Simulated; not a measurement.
# Grüneisen parameters and expansion of ZrO2 (Cubic zirconia, Fm-3m), part 3 of 4

Which modes of ZrO2 (Cubic zirconia) drive its thermal expansion?

DFT LDA, scalar-relativistic, plane waves, PAW.

So far, highest frequency (cm⁻¹): step 5 (lattice dynamics at this volume, V/V0 1) 692.

The database entry behind the starting cell differs from later determinations by our own check (about 0.5 % short), so it need not match the best structure at ambient conditions.

### Step 9. Lattice dynamics at this volume, V/V0 0.985

Phonons at this volume give one point of F(V, T); meshes stay fixed along the series.

input.yaml reads:

```yaml
crystal:
  lattice:
    - [0.0, 2.5004847768, 2.5004847768]
    - [2.5004847768, 0.0, 2.5004847768]
    - [2.5004847768, 2.5004847768, 0.0]
  atoms:
    - { symbol: Zr, position: [0.0, 0.0, 0.0] }
    - { symbol: O, position: [0.25, 0.25, 0.25] }
    - { symbol: O, position: [0.75, 0.75, 0.75] }
kpoints:
  mp_grid: { grid: [8, 8, 8] }
hamiltonian:
  xc: lda
scf:
  occupations: { method: fixed }
output:
  eigenvalues: true
phonons:
  method: dfpt
  dielectric: true
  rigid_motions: translations
  qmesh: [4, 4, 4]
  temperatures: { t_max: 1000, t_step: 50 }
  qpath:
    path:
      - [[0.0, 0.0, 0.0], [0.5, 0.0, 0.5], [0.625, 0.25, 0.625]]
      - [[0.375, 0.375, 0.75], [0.0, 0.0, 0.0], [0.5, 0.5, 0.5], [0.5, 0.25, 0.75], [0.5, 0.0, 0.5]]
    npoints: 10
```

Run with:

```bash
$ dft run input.yaml --threads 8 --pin off --max-ram 30720MiB --backend cpu --events-out ev --progress --plain --runs-dir out
```

Numbers of over 12 decimals in the logs are rounded to 6 here.

What it wrote:

```text
[...]
Crystal: 3 atoms, lattice volume = 31.268 Å³
Basis set: ecut = 420 eV, 609 PW (Γ), exchange–correlation on 48×48×48 points (8 copies of the dense FFT grid, shifted against one another)
Bands: 16, of which v1, the nominal top of the filled ones, is band 12 counted from 1 (11 counted from 0)
Symmetry: 48 space group operations
[...]
ω (cm⁻¹)  modes    IR ((D/Å)²/amu)
[...]
676.79      1            32.1351
  optical modes at Γ + LO–TO along q̂ = [0.0000, 0.0000, 1.0000]:
      ω (cm⁻¹)  modes    IR ((D/Å)²/amu)
        281.90      2            64.2703
        594.38      3             0.0000
        676.79      1            32.1351
--- Phonons (arbitrary-q DFPT): 8 irreducible q on the 4×4×4 mesh ---
[...]
interpolated dispersion: 63 rows × 9 modes
[...]
[key lines of the parts left out:]
SCF converged after 8 iterations
Free energy (F): -5193.544297 eV
Fermi energy:    12.669574 eV
```

It took 30 s on 8 threads of Arm Neoverse V2, shared host; peak memory 0.97 GiB.

LO-TO term included. The phonon branches at the labelled points (cm⁻¹):

| point | branch 1 | branch 2 | branch 3 | branch 4 | branch 5 | branch 6 | branch 7 | branch 8 | branch 9 |
| --- | --- | --- | --- | --- | --- | --- | --- | --- | --- |
| Γ | 0 | 0 | 0 | 282 | 282 | 594 | 594 | 594 | 677 |
| halfway | 108 | 108 | 274 | 289 | 289 | 450 | 589 | 589 | 690 |
| X | -177 | 147 | 147 | 334 | 334 | 366 | 576 | 576 | 705 |
| halfway | -141 | 145 | 172 | 328 | 350 | 361 | 570 | 579 | 700 |
| U | 89 | 141 | 222 | 302 | 361 | 392 | 550 | 586 | 686 |
| jump to K | 89 | 141 | 222 | 302 | 361 | 392 | 550 | 586 | 686 |
| halfway | 124 | 130 | 245 | 282 | 413 | 503 | 537 | 599 | 652 |
| Γ | 0 | 0 | 0 | 282 | 282 | 594 | 594 | 594 | 677 |
| halfway | 112 | 112 | 205 | 347 | 347 | 551 | 570 | 570 | 650 |
| L | 133 | 133 | 280 | 423 | 423 | 524 | 529 | 529 | 606 |
| halfway | 139 | 213 | 243 | 324 | 366 | 464 | 510 | 594 | 656 |
| W | 123 | 153 | 271 | 271 | 274 | 480 | 480 | 614 | 680 |
| halfway | -104 | 149 | 190 | 311 | 334 | 392 | 550 | 594 | 695 |
| X | -177 | 147 | 147 | 334 | 334 | 366 | 576 | 576 | 705 |

The phonon branches as a text plot (rows in cm⁻¹):

```
    687 |*******************        ******              *********
    650 |                   ********      *****     ****
    613 |                    *****             *****   *******
    577 |********************     ************     ****       ***
    540 |   *            ***    **          *********       **
    503 |    **             *****                 *  ****  *
    466 |      *            ****                   *********
    429 |                  * ** *               *****       *
    393 |       *        ** *    *            **   * *       **
    356 |         **********      **        **      ***       ***
    319 |       ***********         *     **          ***   *****
    282 |*********         ***************     ******   *****
    246 |    **            *    *            **      ****  *
    209 |               ***      *          *        ****   **
    172 |   *          *   ****   **       *        *         **
    135 |  *    ******************        *  ********************
     99 |    ***          *      ****    * **              *
     62 | * *                     ****  ***                 *
     25 | **             *           *  *
    -12 |*                            **
    -48 |                                                    *
    -85 |               *
   -122 |           *                                         *
   -159 |            ***                                       **
         Γ           X  U|K            Γ         L        W     X
```

The lowest solved frequency is -177 cm⁻¹, so the cell is unstable here and gives no valid free energy. The highest zone-centre mode (no LO–TO term) moved by +2.3 % for a volume change of -1.5 %.

### Step 10. Single point at a scaled cell, V/V0 1.03

Symmetry fixes every atom, so a single point at the scaled cell gives the energy and pressure of this member.

input.yaml reads:

```yaml
crystal:
  lattice:
    - [0.0, 2.5379976342, 2.5379976342]
    - [2.5379976342, 0.0, 2.5379976342]
    - [2.5379976342, 2.5379976342, 0.0]
  atoms:
    - { symbol: Zr, position: [0.0, 0.0, 0.0] }
    - { symbol: O, position: [0.25, 0.25, 0.25] }
    - { symbol: O, position: [0.75, 0.75, 0.75] }
kpoints:
  mp_grid: { grid: [8, 8, 8] }
hamiltonian:
  xc: lda
scf:
  occupations: { method: fixed }
output:
  forces: true
  stress: true
  eigenvalues: true
  write_density: true
  write_potential: true
  elf: true
  volumetric_format: npy
```

What it wrote:

```text
[...]
Crystal: 3 atoms, lattice volume = 32.697 Å³
Basis set: ecut = 420 eV, 609 PW (Γ)
Bands: 16, of which v1, the nominal top of the filled ones, is band 12 counted from 1 (11 counted from 0)
Symmetry: 48 space group operations
[...]
k-points: 29 of 512
[...]
--- Band table (eV; the first three rows and the last of 29) ---
  k-point 0: bands = [... 8 lower, 6.5927, 11.3765, 11.3765, 11.3765, 15.1899, 15.1899, 18.3557, 21.4129]
  k-point 1: bands = [... 8 lower, 7.0263, 11.0011, 11.0840, 11.0840, 15.4911, 15.4911, 18.8275, 20.8676]
  k-point 2: bands = [... 8 lower, 8.0384, 10.2588, 10.5829, 10.5829, 15.9193, 15.9193, 18.7075, 20.7367]
  k-point 28: bands = [... 8 lower, 9.5066, 9.5066, 10.5240, 11.7144, 16.2967, 16.4535, 18.2987, 18.2987]
[key lines of the parts left out:]
SCF converged after 6 iterations
Free energy (F): -5193.527217 eV
Fermi energy:    11.920224 eV
P = ⅓ Tr σ = -7.5398 GPa (-75.398 kbar)
```

Wall time 0.35 s (8 threads); peak memory 0.31 GiB; 1.3 s of CPU time.

The run ends at a pressure of -7.54 GPa.

### Step 11. Phonons, V/V0 1.03

The same q-mesh and k-mesh are kept at every volume, so that much of their error can cancel in the differences.

input.yaml, the sections that differ from step 10:

```yaml
output:
  eigenvalues: true
phonons:
  method: dfpt
  dielectric: true
  rigid_motions: translations
  qmesh: [4, 4, 4]
  temperatures: { t_max: 1000, t_step: 50 }
  qpath:
    path:
      - [[0.0, 0.0, 0.0], [0.5, 0.0, 0.5], [0.625, 0.25, 0.625]]
      - [[0.375, 0.375, 0.75], [0.0, 0.0, 0.0], [0.5, 0.5, 0.5], [0.5, 0.25, 0.75], [0.5, 0.0, 0.5]]
    npoints: 10
# crystal, kpoints, hamiltonian, scf: as in step 10
```

What it wrote:

```text
[...]
Crystal: 3 atoms, lattice volume = 32.697 Å³
Basis set: ecut = 420 eV, 609 PW (Γ), exchange–correlation on 48×48×48 points (8 copies of the dense FFT grid, shifted against one another)
Bands: 16, of which v1, the nominal top of the filled ones, is band 12 counted from 1 (11 counted from 0)
Symmetry: 48 space group operations
[...]
ω (cm⁻¹)  modes    IR ((D/Å)²/amu)
[...]
641.22      1            32.0008
  optical modes at Γ + LO–TO along q̂ = [0.0000, 0.0000, 1.0000]:
      ω (cm⁻¹)  modes    IR ((D/Å)²/amu)
        231.24      2            64.0016
        555.18      3             0.0000
        641.22      1            32.0008
--- Phonons (arbitrary-q DFPT): 8 irreducible q on the 4×4×4 mesh ---
[...]
interpolated dispersion: 63 rows × 9 modes
[...]
[key lines of the parts left out:]
SCF converged after 7 iterations
Free energy (F): -5193.527219 eV
Fermi energy:    11.920211 eV
```

Elapsed: 30 s, on 8 threads; peak memory 1 GiB.

LO-TO term included. The phonon branches at the labelled points (cm⁻¹):

| point | branch 1 | branch 2 | branch 3 | branch 4 | branch 5 | branch 6 | branch 7 | branch 8 | branch 9 |
| --- | --- | --- | --- | --- | --- | --- | --- | --- | --- |
| Γ | 0 | 0 | 0 | 231 | 231 | 555 | 555 | 555 | 641 |
| halfway | 97 | 97 | 240 | 240 | 260 | 413 | 551 | 551 | 653 |
| X | -213 | 122 | 122 | 293 | 293 | 347 | 539 | 539 | 668 |
| halfway | -186 | 120 | 148 | 286 | 310 | 343 | 533 | 543 | 662 |
| U | -92 | 117 | 199 | 260 | 341 | 353 | 513 | 550 | 649 |
| jump to K | -92 | 117 | 199 | 260 | 341 | 353 | 513 | 550 | 649 |
| halfway | 111 | 114 | 227 | 232 | 374 | 468 | 499 | 562 | 616 |
| Γ | 0 | 0 | 0 | 231 | 231 | 555 | 555 | 555 | 641 |
| halfway | 101 | 101 | 186 | 304 | 304 | 516 | 531 | 531 | 616 |
| L | 114 | 114 | 243 | 384 | 384 | 492 | 492 | 500 | 571 |
| halfway | 117 | 190 | 203 | 285 | 335 | 431 | 473 | 559 | 619 |
| W | -44 | 127 | 227 | 248 | 248 | 446 | 446 | 578 | 642 |
| halfway | -162 | 124 | 168 | 268 | 306 | 362 | 514 | 557 | 657 |
| X | -213 | 122 | 122 | 293 | 293 | 347 | 539 | 539 | 668 |

The phonon branches as a text plot (rows in cm⁻¹):

```
    649 |*******************        ******              *********
    613 |                   ********      *****     ****
    576 |                   *****              *****  ********
    539 |*******************     *************     ***        ***
    503 |   *            ***    **          *********       **
    466 |    **             *  **                 ** ****  *
    429 |      *            ****                    ********
    393 |                  * **                 *****       **
    356 |       *   *********   *             **   * *        ***
    319 |        ***   **        *          **      ****      *
    283 |       * ********        **       *          ***   *****
    246 |*********        *****************    ******   ******
    209 |    **           ********           **      ****** *
    172 |   *           **        **       **        ***     *
    136 |  *     *********  ****          *       ***  **********
     99 |      **         ***********    * ************
     62 | * ***   **              ****   **
     26 | **                        **  *                *
    -11 |*                            **
    -48 |                                                 **
    -84 |                 *
   -121 |                *                                  *
   -158 |               *                                    *
   -194 |           ****                                      ***
         Γ           X  U|K            Γ         L        W     X
```

The lowest solved frequency is -213 cm⁻¹, so the cell is unstable here and gives no valid free energy. The highest zone-centre mode (no LO–TO term) moved by -4.4 % for a volume change of +3.0 %.

### Step 12. A cell at another volume, V/V0 0.97

Symmetry fixes every atom, so a single point at the scaled cell gives the energy and pressure of this member.

The cell differs from the one that the last finished run ended in (a 3.589 → 3.518 Å, b 3.589 → 3.518 Å, c 3.589 → 3.518 Å).

input.yaml reads:

```yaml
crystal:
  lattice:
    - [0.0, 2.4877269794, 2.4877269794]
    - [2.4877269794, 0.0, 2.4877269794]
    - [2.4877269794, 2.4877269794, 0.0]
  atoms:
    - { symbol: Zr, position: [0.0, 0.0, 0.0] }
    - { symbol: O, position: [0.25, 0.25, 0.25] }
    - { symbol: O, position: [0.75, 0.75, 0.75] }
kpoints:
  mp_grid: { grid: [8, 8, 8] }
hamiltonian:
  xc: lda
scf:
  occupations: { method: fixed }
output:
  forces: true
  stress: true
  eigenvalues: true
  write_density: true
  write_potential: true
  elf: true
  volumetric_format: npy
```

What it wrote:

```text
[...]
Crystal: 3 atoms, lattice volume = 30.792 Å³
Basis set: ecut = 420 eV, 609 PW (Γ)
Bands: 16, of which v1, the nominal top of the filled ones, is band 12 counted from 1 (11 counted from 0)
Symmetry: 48 space group operations
[...]
k-points: 29 of 512
[...]
--- Band table (eV; the first three rows and the last of 29) ---
  k-point 0: bands = [... 8 lower, 7.2436, 12.3659, 12.3659, 12.3659, 16.3597, 16.3597, 19.8217, 23.1743]
  k-point 1: bands = [... 8 lower, 7.7300, 11.9914, 12.0525, 12.0525, 16.6997, 16.6997, 20.2815, 22.5648]
  k-point 2: bands = [... 8 lower, 8.8464, 11.2422, 11.5256, 11.5256, 17.1815, 17.1815, 20.1312, 22.4132]
  k-point 28: bands = [... 8 lower, 10.4233, 10.4233, 11.4593, 12.7093, 17.5771, 17.7726, 19.8516, 19.8516]
[key lines of the parts left out:]
SCF converged after 6 iterations
Free energy (F): -5193.524790 eV
Fermi energy:    12.933392 eV
P = ⅓ Tr σ = 8.7981 GPa (87.981 kbar)
```

The job ended after 0.35 s (8 threads; peak memory 0.31 GiB).

The run ends at a pressure of 8.80 GPa.

### Step 13. Lattice dynamics at this volume, V/V0 0.97

Phonons at this volume give one point of F(V, T); meshes stay fixed along the series.

input.yaml, the sections that differ from step 12:

```yaml
output:
  eigenvalues: true
phonons:
  method: dfpt
  dielectric: true
  rigid_motions: translations
  qmesh: [4, 4, 4]
  temperatures: { t_max: 1000, t_step: 50 }
  qpath:
    path:
      - [[0.0, 0.0, 0.0], [0.5, 0.0, 0.5], [0.625, 0.25, 0.625]]
      - [[0.375, 0.375, 0.75], [0.0, 0.0, 0.0], [0.5, 0.5, 0.5], [0.5, 0.25, 0.75], [0.5, 0.0, 0.5]]
    npoints: 10
# crystal, kpoints, hamiltonian, scf: as in step 12
```

What it wrote:

```text
[...]
Crystal: 3 atoms, lattice volume = 30.792 Å³
Basis set: ecut = 420 eV, 609 PW (Γ), exchange–correlation on 48×48×48 points (8 copies of the dense FFT grid, shifted against one another)
Bands: 16, of which v1, the nominal top of the filled ones, is band 12 counted from 1 (11 counted from 0)
Symmetry: 48 space group operations
[...]
ω (cm⁻¹)  modes    IR ((D/Å)²/amu)
[...]
689.25      1            32.1947
  optical modes at Γ + LO–TO along q̂ = [0.0000, 0.0000, 1.0000]:
      ω (cm⁻¹)  modes    IR ((D/Å)²/amu)
        298.55      2            64.3894
        608.14      3             0.0000
        689.25      1            32.1947
--- Phonons (arbitrary-q DFPT): 8 irreducible q on the 4×4×4 mesh ---
[...]
interpolated dispersion: 63 rows × 9 modes
[...]
[key lines of the parts left out:]
SCF converged after 8 iterations
Free energy (F): -5193.524792 eV
Fermi energy:    12.933368 eV
```

Wall time 29 s (8 threads); peak memory 0.97 GiB.

LO-TO term included. The phonon branches at the labelled points (cm⁻¹):

| point | branch 1 | branch 2 | branch 3 | branch 4 | branch 5 | branch 6 | branch 7 | branch 8 | branch 9 |
| --- | --- | --- | --- | --- | --- | --- | --- | --- | --- |
| Γ | 0 | 0 | 0 | 298 | 298 | 608 | 608 | 608 | 689 |
| halfway | 112 | 112 | 279 | 305 | 305 | 463 | 602 | 602 | 702 |
| X | -162 | 154 | 154 | 348 | 348 | 373 | 590 | 590 | 718 |
| halfway | -120 | 152 | 179 | 341 | 364 | 368 | 583 | 592 | 713 |
| U | 118 | 148 | 229 | 315 | 369 | 406 | 563 | 598 | 700 |
| jump to K | 118 | 148 | 229 | 315 | 369 | 406 | 563 | 598 | 700 |
| halfway | 128 | 134 | 251 | 299 | 426 | 515 | 550 | 612 | 664 |
| Γ | 0 | 0 | 0 | 298 | 298 | 608 | 608 | 608 | 689 |
| halfway | 114 | 114 | 211 | 362 | 362 | 564 | 583 | 583 | 662 |
| L | 138 | 138 | 292 | 437 | 437 | 534 | 542 | 542 | 618 |
| halfway | 145 | 219 | 256 | 338 | 376 | 476 | 522 | 606 | 669 |
| W | 146 | 160 | 278 | 278 | 289 | 493 | 493 | 627 | 693 |
| halfway | -72 | 157 | 197 | 325 | 343 | 403 | 563 | 607 | 708 |
| X | -162 | 154 | 154 | 348 | 348 | 373 | 590 | 590 | 718 |

The phonon branches as a text plot (rows in cm⁻¹):

```
    700 |*******************        ******              *********
    663 |                   ********      ****       ***
    627 |                    *****            *******  *******
    590 |********************     ************     ****       ***
    553 |   *            ***    **          *********       **
    517 |    **             *****              ****  ****  *
    480 |      *            ****                   *********
    443 |                  * ** *               *****       *
    407 |       *        ** *    *            **   * *       *
    370 |         **********      **        **      ***       ***
    333 |        *********          *     **          **    *****
    297 |*********        ****************     ******   *****
    260 |                  **  **             *      ** ****
    223 |    **          **      *          **        ***   **
    187 |   *     **   **  ****   **       *        **        *
    150 |        ****************         *    ******************
    113 |  *   **         *     *****      ****             *
     77 | * ***          *        ****   **
     40 |  *                        **  **                   *
      3 |**                           **
    -33 |
    -70 |               *
   -107 |           *  *                                      *
   -143 |            **                                        **
         Γ           X  U|K            Γ         L        W     X
```

The lowest solved frequency is -162 cm⁻¹, so the cell is unstable here and gives no valid free energy. The highest zone-centre mode (no LO–TO term) moved by +4.7 % for a volume change of -3.0 %.

### Step 14. Single point at a scaled cell, V/V0 1.05

Symmetry fixes every atom, so a single point at the scaled cell gives the energy and pressure of this member.

The cell differs from the one that the last finished run ended in (a 3.518 → 3.612 Å, b 3.518 → 3.612 Å, c 3.518 → 3.612 Å).

input.yaml, the sections that differ from step 13:

```yaml
crystal:
  lattice:
    - [0.0, 2.554319611, 2.554319611]
    - [2.554319611, 0.0, 2.554319611]
    - [2.554319611, 2.554319611, 0.0]
  atoms:
    - { symbol: Zr, position: [0.0, 0.0, 0.0] }
    - { symbol: O, position: [0.25, 0.25, 0.25] }
    - { symbol: O, position: [0.75, 0.75, 0.75] }
output:
  forces: true
  stress: true
  eigenvalues: true
# kpoints, hamiltonian, scf: as in step 13
# phonons: removed
```

What it wrote:

```text
[...]
Crystal: 3 atoms, lattice volume = 33.332 Å³
Basis set: ecut = 420 eV, 645 PW (Γ)
Bands: 16, of which v1, the nominal top of the filled ones, is band 12 counted from 1 (11 counted from 0)
Symmetry: 48 space group operations
[...]
k-points: 29 of 512
[...]
--- Band table (eV; the first three rows and the last of 29) ---
  k-point 0: bands = [... 8 lower, 6.3908, 11.0678, 11.0678, 11.0678, 14.8247, 14.8247, 17.8982, 20.8682]
  k-point 1: bands = [... 8 lower, 6.8087, 10.6951, 10.7840, 10.7840, 15.1144, 15.1144, 18.3732, 20.3416]
  k-point 2: bands = [... 8 lower, 7.7898, 9.9561, 10.2913, 10.2913, 15.5267, 15.5267, 18.2609, 20.2170]
  k-point 28: bands = [... 8 lower, 9.2254, 9.2254, 10.2348, 11.4067, 15.8989, 16.0434, 17.8182, 17.8182]
[key lines of the parts left out:]
SCF converged after 6 iterations
Free energy (F): -5193.488591 eV
Fermi energy:    11.606975 eV
P = ⅓ Tr σ = -11.9475 GPa (-119.475 kbar)
```

Elapsed: 0.31 s, on 8 threads; peak memory 0.31 GiB; 1.1 s of CPU time.

The run ends at a pressure of -11.95 GPa.

[end of part 3 of 4]

[Logs are printed without paths, hosts, clocks, repeated set-up lines and the standing remarks that a program may print on its own settings, such as how far it seeks lower states.]

[Hosts, paths, dates, database ids (printed as entryN), source tags and the programs' standing remarks are cut or masked in the printed files.]

[A step with changed settings may run another functional than the one named; its input shows which.]

[Of the runs on displaced cells, only some may be shown.]
